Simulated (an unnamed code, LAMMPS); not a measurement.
# Li+ triflate in propylene carbonate and dimethoxyethane at 370 K (166 atoms): cheaper and dearer calculations compared

One fixed geometry of Li+ triflate in propylene carbonate and dimethoxyethane at 370 K (166 atoms) is solved on a ladder of settings. A setting counts as converged where the r.m.s. difference of forces stays under 1 % of the r.m.s. force.

Method: Kohn-Sham DFT, PBE+D4, PAW (set soft_2), plane waves, in the unnamed code.

### Step 1. Starting point

The cell holds 166 atoms: 42 C, 30 O, 84 H, 2 S, 6 F and 2 Li. Its edges and angles: a = 12.470 Å, b = 12.470 Å, c = 12.470 Å, α = 90.0°, β = 90.0°, γ = 90.0°. 4 propylene carbonate, 6 dimethoxyethane, 2 Li+, 2 triflate placed at random, at 1.08 g/cm³; overlaps pushed apart, then 10 ps at 550 K with Joung-Cheatham ions (J. Phys. Chem. B 112, 9020 (2008)); MMFF94 bonds, angles, torsions, charges and radii (Halgren, J. Comput. Chem. 17, 490 (1996)) in harmonic and 12-6 forms; charges of ions scaled by 0.8. Snapshot after 30 ps at 370 K and fixed volume.

Before any run, some limits are plain. The network of contacts between molecules at the start is that of the classical potential that made the cell, and needn't be the one that DFT or experiment would give. The density was typed from a rule of thumb and may lie off the real one at this temperature. Only the Γ point is sampled in the main run, in a cell whose shortest periodic width is 12 Å.

### Step 2. How the cell was made

A classical potential makes the cell.

This step: classical MD, Joung-Cheatham ions (J. Phys. Chem. B 112, 9020 (2008)); MMFF94 bonds, angles, torsions, charges and radii (Halgren, J. Comput. Chem. 17, 490 (1996)) in harmonic and 12-6 forms; charges of ions scaled by 0.8 (LAMMPS 22 Jul 2025 - Update 4).

in.lmp reads:

```
# Li+ triflate in propylene carbonate and dimethoxyethane
units real
atom_style full
boundary p p p
bond_style harmonic
angle_style harmonic
dihedral_style opls
improper_style harmonic
special_bonds lj 0 0 0.5 coul 0 0 0.75
read_data data.lmp
neigh_modify delay 0 every 1 check yes one 4000
comm_modify cutoff 12.0
timestep 0.5
thermo_style custom step time temp pe press density
thermo_modify norm yes
# push overlapping molecules apart
pair_style soft 2.6
pair_coeff * * 0.0
variable a equal ramp(1,60)
fix ad all adapt 1 pair soft a * * v_a
velocity all create 550 849355 mom yes dist gaussian
fix lim all nve/limit 0.03
fix lan all langevin 550 550 50 849356 zero yes
thermo 1000
run 3000 post no
unfix ad
pair_style lj/cut/coul/long 9.0
pair_modify mix arithmetic tail yes
pair_coeff 1 1 0.0678 3.3680   # C
pair_coeff 2 2 0.0763 3.0430   # O
pair_coeff 3 3 0.0216 2.5400   # H
pair_coeff 4 4 0.0678 3.4070   # C
pair_coeff 5 5 0.0763 2.9870   # O
pair_coeff 6 6 0.0763 3.0960   # O
# [... 21 lines left out ...]
compute msd all msd com yes
thermo 7500
fix md all nvt temp 370 370 100
run 30000 post no
print "== T370: mean square displacement over the hold $(c_msd[4]:%.2f) A^2"
unfix md
uncompute msd
write_dump all custom T370.dump id type xs ys zs modify sort id
```

The run is started by

```sh
> lmp -in in.lmp -log none -nocite
```

Numbers of over 12 decimals in the logs are rounded to 6 here.

Output:

```text
LAMMPS (22 Jul 2025 - Update 4)
Reading data file ...
  orthogonal box = (0 0 0) to (12.46975 12.46975 12.46975)
  166 atoms
  orthogonal box = (0 0 0) to (12.46975 12.46975 12.46975)
  156 bonds
  272 angles
  256 dihedrals
  4 impropers
   Step          Time           Temp          PotEng         Press         Density
         0   0              550            0.72823565    -3482.9337      1.0799992
      1000   500            493.87944      2.1225099      24829.611      1.0799992
      2000   1000           474.91267      2.0058588      17923.334      1.0799992
      3000   1500           520.14426      1.9942236      11801.18       1.0799992
PPPM initialization ...
WARNING: System is not charge neutral, net charge = -0.00016
  G vector (1/distance) = 0.30340624
  grid = 8 8 8
  estimated relative force accuracy = 1.9485262e-05
[... 26 lines left out ...]
WARNING: Bond/angle/dihedral extent > half of periodic box length
WARNING: Bond/angle/dihedral extent > half of periodic box length
   Step          Time           Temp          PotEng         Press         Density
[... 4 lines left out ...]
WARNING: Bond/angle/dihedral extent > half of periodic box length
WARNING: Bond/angle/dihedral extent > half of periodic box length
   Step          Time           Temp          PotEng         Press         Density
[... 2 lines left out ...]
     30000   29000          362.39521      0.67577347     5989.9025      1.0799992
     37500   36500          376.62722      0.78587175    -757.01726      1.0799992
     45000   44000          298.70692      0.62344974    -1136.431       1.0799992
     47000   46000          345.66717      0.81568843    -988.64779      1.0799992
== T370: mean square displacement over the hold 22.42 A^2
```

The input also reads data.lmp (atoms, bonds and types; not printed here).

### Step 3. Plane-wave single point

The first run fixes the reference, at a cutoff of 420 eV.

input.yaml reads:

```yaml
crystal:
  lattice:
    - [12.46975, 0.0, 0.0]
    - [0.0, 12.46975, 0.0]
    - [0.0, 0.0, 12.46975]
  atoms:
    - { symbol: C, position: [0.6689, 0.95848, 0.47191] }
    - { symbol: O, position: [0.69274, 0.85249, 0.51012] }
    - { symbol: C, position: [0.75429, 0.86615, 0.606] }
    - { symbol: C, position: [0.81583, 0.76081, 0.64289] }
    - { symbol: O, position: [0.89801, 0.77866, 0.71965] }
    - { symbol: C, position: [0.98688, 0.83333, 0.67728] }
    - { symbol: H, position: [0.73491, 0.00492, 0.44559] }
    - { symbol: H, position: [0.62021, 0.00405, 0.53268] }
    - { symbol: H, position: [0.61618, 0.95691, 0.40803] }
    - { symbol: H, position: [0.69464, 0.87978, 0.67657] }
    - { symbol: H, position: [0.80974, 0.93051, 0.58508] }
    - { symbol: H, position: [0.84338, 0.70828, 0.57744] }
    - { symbol: H, position: [0.76346, 0.71083, 0.69542] }
    - { symbol: H, position: [0.05365, 0.81425, 0.73437] }
    - { symbol: H, position: [0.97273, 0.92228, 0.6763] }
    - { symbol: H, position: [0.01352, 0.80816, 0.59914] }
    - { symbol: C, position: [0.25233, 0.21207, 0.06992] }
    - { symbol: O, position: [0.35731, 0.23453, 0.0937] }
    - { symbol: C, position: [0.36735, 0.32496, 0.16428] }
    - { symbol: C, position: [0.48966, 0.34028, 0.18624] }
    - { symbol: O, position: [0.54803, 0.23965, 0.19049] }
    - { symbol: C, position: [0.64977, 0.25434, 0.2303] }
    - { symbol: H, position: [0.22417, 0.27624, 0.02301] }
    - { symbol: H, position: [0.20187, 0.22936, 0.13773] }
    - { symbol: H, position: [0.23762, 0.12815, 0.03951] }
    - { symbol: H, position: [0.32399, 0.30701, 0.23521] }
    - { symbol: H, position: [0.3328, 0.38946, 0.12568] }
    - { symbol: H, position: [0.4873, 0.38533, 0.25835] }
    - { symbol: H, position: [0.52776, 0.38577, 0.12392] }
    - { symbol: H, position: [0.65253, 0.2939, 0.30645] }
    - { symbol: H, position: [0.69248, 0.31061, 0.1729] }
    - { symbol: H, position: [0.69102, 0.17722, 0.23269] }
    [... 128 atom lines left out ...]
    - { symbol: C, position: [0.3325, 0.97973, 0.84873] }
    - { symbol: F, position: [0.27082, 0.97507, 0.93935] }
    - { symbol: F, position: [0.31232, 0.8883, 0.79241] }
    - { symbol: F, position: [0.30143, 0.06026, 0.78331] }
    - { symbol: Li, position: [0.47201, 0.12398, 0.10776] }
    - { symbol: Li, position: [0.01879, 0.23378, 0.58948] }
kpoints:
  mp_grid: { grid: [1, 1, 1] }
hamiltonian:
  xc: pbe
  dispersion: d4
scf:
  occupations: { method: fixed }
output:
  forces: true
  stress: true
  populations: true
  dos:
    method: { smearing: { sigma: 0.15 } }
    de: 0.1
    projected: { site_lists: { C: [C], F: [F], H: [H], Li: [Li], O: [O] } }
  eigenvalues: true
  write_density: true
  write_potential: true
  volumetric_format: npy
```

The run is started by

```sh
> dft run input.yaml --threads 8 --pin off --max-ram 15872MiB --backend cpu --events-out ev --progress --plain --runs-dir out
```

Output:

```text
Engine: dft, x86_64-unknown-linux-gnu
Pseudopotentials: kind: paw
Pseudopotential: C, paw, valence charge 4, recommended cutoff 420 eV (normal), C.paw
Pseudopotential: O, paw, valence charge 6, recommended cutoff 420 eV (normal), O.paw
Pseudopotential: H, paw, valence charge 1, recommended cutoff 420 eV (normal), H.paw
Pseudopotential: S, paw, valence charge 6, recommended cutoff 420 eV (normal), S.paw
Pseudopotential: F, paw, valence charge 7, recommended cutoff 420 eV (normal), F.paw
Pseudopotential: Li, paw, valence charge 3, recommended cutoff 420 eV (normal), Li.paw
[... 5 lines on functional and potentials left out ...]
Crystal: 166 atoms, lattice volume = 1938.980 Å³
Basis set: ecut = 420 eV, 37993 PW (Γ), exchange–correlation on 180×180×180 points (8 copies of the dense FFT grid, shifted against one another)
Bands: 412, of which v1, the nominal top of the filled ones, is band 246 counted from 1 (245 counted from 0)
Symmetry: 1 space group operations
Space group: P1 (ITA 1), of the structure as read, at distance tolerance 1.2e-4 Å
k-points: 1
[... 13 lines on functional and potentials left out ...]
Initial density: superposition of atomic densities (neutral atoms: chi_scale 0, normalization atom), corrected by the library's trained network
Initial wavefunctions: pseudopotential atomic-orbital guess
Functional: x = pbe(κ = 0.804, μ = 0.219515), c = pbe(β = 0.066725)
SCF iter   1: F=—  HF=-35952.204648 eV  |F-HF|=—  |Δ(HF+E_count)|=         —  Δρ=5.57e-3  dr2=7.12e-1  ethr=1.77e-3  ⟨swp⟩=4.0  Hψ=1538  notcnv=0  defer=164
preconditioner: auto → Resta (q_TF=auto, 2.171 Å⁻¹)  ε∞=2.3  [insulator: Δε(μ)=4.114 eV  Ē_g=15.844 eV  n_scr=340 (ndim 8)  ℏωp=18.2 eV  f_vac=0.312  ε∞_Penn≈2.3]
SCF iter   2: F=—  HF=-35952.060697 eV  |F-HF|=—  |Δ(HF+E_count)|=   1.44e-1  Δρ=2.97e-3  dr2=1.54e-1  ethr=1.45e-4  ⟨swp⟩=2.0  Hψ=526  notcnv=0  defer=164
SCF iter   3: F=—  HF=-35952.062770 eV  |F-HF|=—  |Δ(HF+E_count)|=   2.07e-3  Δρ=1.33e-3  dr2=4.66e-2  ethr=3.14e-5  ⟨swp⟩=2.0  Hψ=483  notcnv=0  defer=164
SCF iter   4: F=—  HF=-35952.060687 eV  |F-HF|=—  |Δ(HF+E_count)|=   2.08e-3  Δρ=5.55e-4  dr2=7.33e-3  ethr=9.48e-6  ⟨swp⟩=3.0  Hψ=493  notcnv=0  defer=164
SCF iter   5: F=—  HF=-35952.060064 eV  |F-HF|=—  |Δ(HF+E_count)|=   6.23e-4  Δρ=3.11e-4  dr2=1.92e-3  ethr=1.49e-6  ⟨swp⟩=2.0  Hψ=492  notcnv=0  defer=164
SCF iter   6: F=—  HF=-35952.059686 eV  |F-HF|=—  |Δ(HF+E_count)|=   3.78e-4  Δρ=9.75e-5  dr2=1.86e-4  ethr=3.91e-7  ⟨swp⟩=2.0  Hψ=711  notcnv=0  defer=164
SCF iter   7: F=—  HF=-35952.059657 eV  |F-HF|=—  |Δ(HF+E_count)|=   2.91e-5  Δρ=3.19e-5  dr2=2.02e-5  ethr=3.79e-8  ⟨swp⟩=2.0  Hψ=486  notcnv=0  defer=164
SCF iter   8: F=—  HF=-35952.062697 eV  |F-HF|=—  |Δ(HF+E_count)|=   3.04e-3  Δρ=1.92e-5  dr2=6.24e-6  ethr=4.10e-9  ⟨swp⟩=2.0  Hψ=486  notcnv=0  defer=162
SCF iter   9: F=—  HF=-35952.062695 eV  |F-HF|=—  |Δ(HF+E_count)|=   1.49e-6  Δρ=5.31e-6  dr2=5.29e-7  ethr=1.27e-9  ⟨swp⟩=2.0  Hψ=484  notcnv=0  defer=162
SCF iter  10: F=-35952.062695 eV  HF=-35952.062695 eV  |F-HF|=6.32e-8  |Δ(HF+E_count)|=   7.65e-8  Δρ=2.25e-6  dr2=9.76e-8  ethr=2.03e-11  ⟨swp⟩=22.0  Hψ=4271  notcnv=0
SCF 1 converged in 10 iterations: F = -35952.062695 eV  dr2 = 9.76e-8
  greatest PAW one-centre occupation: 1.000 electrons in one spin orbital (limit 2), on the Li atom at site 165 (counted from 0), in its partial waves of l = 0
WARN: The input density's exchange-correlation potential varies sharply where the density is thin. Do not read a vacuum level from v_tot or v_xc, or from such a field of the output density. On a cell that repeats whose density bears no net charge and no dipole along the vacuum's axis use v_es (v_loc + v_h of the components); [...]
SCF converged after 10 iterations
Free energy (F): -35952.062695 eV
Harris-Foulkes:  -35952.062695 eV  (|F-HF|=6.32e-8)
Internal energy: -35952.062695 eV  (E = F + TS)
E sigma→0 (E₀):  -35952.062695 eV
Fermi energy:    -0.930802 eV
--- Per-component energies (eV) ---
  E_band       = -4565.332077
  E_kinetic    = 11781.662089
  E_local      = -47215.620170  (includes V_loc(G=0)·N_el)
  E_nonlocal   = 3150.233603
  E_hartree    = 18334.608845
  E_xc         = -5667.953557
  E_vxc        = -7094.353452  (∫ρ·V_xc dr)
  E_paw        = -11414.516829  (= ΣΔE_a)
  E_vpaw       = -1856.438618  (= ΣTr[D̂ρ^β])
  E_aug_tail   = -0.030536  (compensation charges beyond the density's cutoff)
  E_ewald      = -4913.279527
  E_disp       = -7.166612  (pairwise vdW)
  E_smearing   = -0.000000  (= −TS)
  E_closure    = 0.000000  (closes the sum)
  Σ components = -35952.062695   (vs F -35952.062695, Δ=0.00e0)
--- Forces (eV/Å), atoms counted from 1 ---
  atom   1  C     -1.25590691    -0.02672564     2.32491831
  atom   2  O      0.14876743     0.26214556    -0.20799544
  atom   3  C     -0.71811841    -1.40621551     1.27788078
  atom   4  C     -1.24550356    -0.27843348     0.71289530
  atom   5  O      0.00038109     0.14602332    -0.52126666
  atom   6  C      0.96102380     1.09343082     1.64017422
  atom   7  H      1.05282726     0.43482791     0.15651119
  atom   8  H      0.68778957    -0.25598296     0.00123757
  atom   9  H     -1.48600455    -0.80636484    -2.12812900
  atom  10  H      1.21409724     0.61486895    -1.13874054
  atom  11  H      0.26703568     0.26204985     0.92183796
  atom  12  H      0.11626174     0.28653284    -0.32786394
  atom  13  H     -0.37620169     0.18840756    -0.86129020
  atom  14  H     -0.31052167     0.45224738    -0.40807196
[...]
atom 165  Li    -0.06508005    -0.15645230     0.15964499
  atom 166  Li    -0.79381616    -0.64150747    -0.48211660
  max |Σ_I F_I| component: 2.43e-4 eV/Å
--- Stress (GPa, compression-positive) ---
        1.406840       0.103297       0.605014
        0.103297       0.909117       0.136384
        0.605013       0.136383       1.584041
  P = ⅓ Tr σ = 1.3000 GPa (13.000 kbar)
--- Band table (eV) ---
  k-point 0: bands = ["-44.6659", "-44.4199", "-28.3085", "-27.8199", [... 396 levels ...], "10.2649", "10.2922", "10.3171", "10.3578", "10.4110", "10.4438", "10.4684", "10.5086", "10.5640", "10.6036", "10.6567", "10.6602"]
--- Löwdin populations: 166 sites ---
  site symbol       q [e]
     0      C      4.2607
     1      O      6.3431
     2      C      4.0611
[...]
165     Li      2.2238
  spilling = 0.014142 (of n_electrons = 492.000000)
```

Run time: 27 s. Hardware: 8 threads of AMD EPYC 7R43, shared host; peak memory 2.7 GiB; 3.1 min of CPU time.

The program notes that the exchange-correlation potential is rough where the density is thin.

Read from the output:

| Quantity | Value |
| --- | --- |
| free energy | -35952.0627 eV |
| free energy per atom | -216.5787 eV/atom |
| SCF cycles | 10 |
| pressure | 1.3 GPa |
| r.m.s. force component | 1.086 eV/Å |
| longest force | 5.343 eV/Å |
| Fermi energy | -0.9308 eV |
| gap (highest filled to lowest empty level) | 4.053 eV |
| spilling of the projection | 0.01414 |

The r.m.s. force component of 1.1 eV/Å and the pressure of 1.3 GPa set the scale for the differences below.

### Step 4. K-mesh 2×2×2

Large cells are often run on few k-points; this run checks whether the reference had enough.

input.yaml, the sections that differ from step 3:

```yaml
kpoints:
  mp_grid: { grid: [2, 2, 2] }
output:
  forces: true
  stress: true
  populations: true
  dos:
    method: { smearing: { sigma: 0.1 } }
    de: 0.1
    projected: { site_lists: { C: [C], F: [F], H: [H], Li: [Li], O: [O] } }
  eigenvalues: true
# crystal, hamiltonian, scf: as in step 3
```

Output:

```text
[...]
Crystal: 166 atoms, lattice volume = 1938.980 Å³
Basis set: ecut = 420 eV, 37993 PW (Γ), exchange–correlation on 180×180×180 points (8 copies of the dense FFT grid, shifted against one another)
Bands: 412, of which v1, the nominal top of the filled ones, is band 246 counted from 1 (245 counted from 0)
Symmetry: 1 space group operations
[...]
k-points: 8
[...]
SCF iter   1: F=—  HF=-35952.190674 eV  |F-HF|=—  |Δ(HF+E_count)|=         —  Δρ=5.57e-3  dr2=7.12e-1  ethr=1.77e-3  ⟨swp⟩=4.0  Hψ=12304  notcnv=0  defer=1312
[...]
SCF iter   9: F=—  HF=-35952.045226 eV  |F-HF|=—  |Δ(HF+E_count)|=   1.49e-6  Δρ=5.27e-6  dr2=5.25e-7  ethr=1.26e-9  ⟨swp⟩=2.0  Hψ=3880  notcnv=0  defer=1302
SCF iter  10: F=-35952.045225 eV  HF=-35952.045225 eV  |F-HF|=6.29e-8  |Δ(HF+E_count)|=   7.87e-8  Δρ=2.25e-6  dr2=9.70e-8  ethr=2.03e-11  ⟨swp⟩=17.0  Hψ=23821  notcnv=0
SCF 1 converged in 10 iterations: F = -35952.045225 eV  dr2 = 9.70e-8
[...]
SCF converged after 10 iterations
Free energy (F): -35952.045225 eV
[...]
Internal energy: -35952.045225 eV  (E = F + TS)
E sigma→0 (E₀):  -35952.045225 eV
Fermi energy:    -0.925320 eV
[...]
Σ components = -35952.045225   (vs F -35952.045225, Δ=0.00e0)
--- Forces (eV/Å), atoms counted from 1 ---
  atom   1  C     -1.25516016    -0.02703246     2.32496445
  atom   2  O      0.14896223     0.26247818    -0.20826748
  atom   3  C     -0.71800227    -1.40634758     1.27789158
  atom   4  C     -1.24495499    -0.27783268     0.71274093
[...]
atom 166  Li    -0.79370244    -0.64152872    -0.48207117
  max |Σ_I F_I| component: 2.59e-4 eV/Å
--- Stress (GPa, compression-positive) ---
        1.406495       0.102680       0.605199
        0.102680       0.907138       0.136270
        0.605198       0.136270       1.583982
  P = ⅓ Tr σ = 1.2992 GPa (12.992 kbar)
--- Band table (eV; the first three rows and the last of 8) ---
[...]
--- Löwdin populations: 166 sites ---
  site symbol       q [e]
     0      C      4.2607
     1      O      6.3431
     2      C      4.0611
[...]
165     Li      2.2239
  spilling = 0.014142 (of n_electrons = 492.000000)
```

Elapsed: 3.2 min, on 8 threads; peak memory 12 GiB; 21 min of CPU time.

The program notes that it cut back its work space to fit the memory limit.

Forces differ from the reference by 0.39 meV/Å r.m.s., 0.036 % of their size, well within a tolerance of 1 %; the energy by +0.11 meV/atom and the gap by -0.0075 eV. It took 3.2 min and 10 cycles; the reference's time can't be set against it, since the two runs asked for unlike analyses.

### Step 5. Dispersion off

The dispersion term is taken out, to show its share in the forces. Such a term doesn't depend on the density, so the levels stay.

This step: Kohn-Sham DFT, PBE, PAW (set soft_2), plane waves (unnamed code).

input.yaml, the sections that differ from step 4:

```yaml
kpoints:
  mp_grid: { grid: [1, 1, 1] }
hamiltonian:
  xc: pbe
output:
  forces: true
  stress: true
  populations: true
  dos:
    method: { smearing: { sigma: 0.08 } }
    de: 0.1
    projected: { site_lists: { C: [C], F: [F], H: [H], Li: [Li], O: [O] } }
  eigenvalues: true
# crystal, scf: as in step 4
```

Output:

```text
[...]
Crystal: 166 atoms, lattice volume = 1938.980 Å³
Basis set: ecut = 420 eV, 37993 PW (Γ), exchange–correlation on 180×180×180 points (8 copies of the dense FFT grid, shifted against one another)
Bands: 412, of which v1, the nominal top of the filled ones, is band 246 counted from 1 (245 counted from 0)
Symmetry: 1 space group operations
[...]
k-points: 1
[...]
SCF iter   1: F=—  HF=-35945.038036 eV  |F-HF|=—  |Δ(HF+E_count)|=         —  Δρ=5.57e-3  dr2=7.12e-1  ethr=1.77e-3  ⟨swp⟩=4.0  Hψ=1538  notcnv=0  defer=164
[...]
SCF iter   9: F=—  HF=-35944.896083 eV  |F-HF|=—  |Δ(HF+E_count)|=   1.49e-6  Δρ=5.31e-6  dr2=5.29e-7  ethr=1.27e-9  ⟨swp⟩=2.0  Hψ=484  notcnv=0  defer=162
SCF iter  10: F=-35944.896083 eV  HF=-35944.896083 eV  |F-HF|=6.32e-8  |Δ(HF+E_count)|=   7.70e-8  Δρ=2.25e-6  dr2=9.75e-8  ethr=2.03e-11  ⟨swp⟩=17.0  Hψ=3183  notcnv=0
SCF 1 converged in 10 iterations: F = -35944.896083 eV  dr2 = 9.75e-8
[...]
SCF converged after 10 iterations
Free energy (F): -35944.896083 eV
[...]
Internal energy: -35944.896083 eV  (E = F + TS)
E sigma→0 (E₀):  -35944.896083 eV
Fermi energy:    -0.930802 eV
[...]
Σ components = -35944.896083   (vs F -35944.896083, Δ=0.00e0)
--- Forces (eV/Å), atoms counted from 1 ---
  atom   1  C     -1.24773828    -0.02315260     2.32965937
  atom   2  O      0.15372974     0.27123090    -0.21027318
  atom   3  C     -0.72094824    -1.40918697     1.27343496
  atom   4  C     -1.23826165    -0.27838948     0.71258404
[...]
atom 166  Li    -0.79443813    -0.63614163    -0.47954469
  max |Σ_I F_I| component: 2.46e-4 eV/Å
--- Stress (GPa, compression-positive) ---
        1.967065       0.112062       0.603700
        0.112061       1.472962       0.126245
        0.603699       0.126245       2.140542
  P = ⅓ Tr σ = 1.8602 GPa (18.602 kbar)
--- Band table (eV) ---
[...]
--- Löwdin populations: 166 sites ---
  site symbol       q [e]
     0      C      4.2607
     1      O      6.3431
     2      C      4.0611
[...]
165     Li      2.2238
  spilling = 0.014142 (of n_electrons = 492.000000)
```

Run time: 21 s. Hardware: 8 threads; peak memory 2.7 GiB; 2.5 min of CPU time.

Forces differ from the reference by 6.5 meV/Å r.m.s., 0.60 % of their size; the pressure by +0.56 GPa.

[end of part 1 of 3]

[Logs are printed without paths, hosts, clocks, repeated set-up lines and the standing remarks that a program may print on its own settings, such as how far it seeks lower states.]

[Hosts, paths, dates, database ids (printed as entryN), source tags and the programs' standing remarks are cut or masked in the printed files.]

[The MMFF94 radii named for the starting cell were scaled by 0.96; in molecules described by MMFF94, hydrogen bound to N, O or S took a small fixed 12-6 site in their place.]
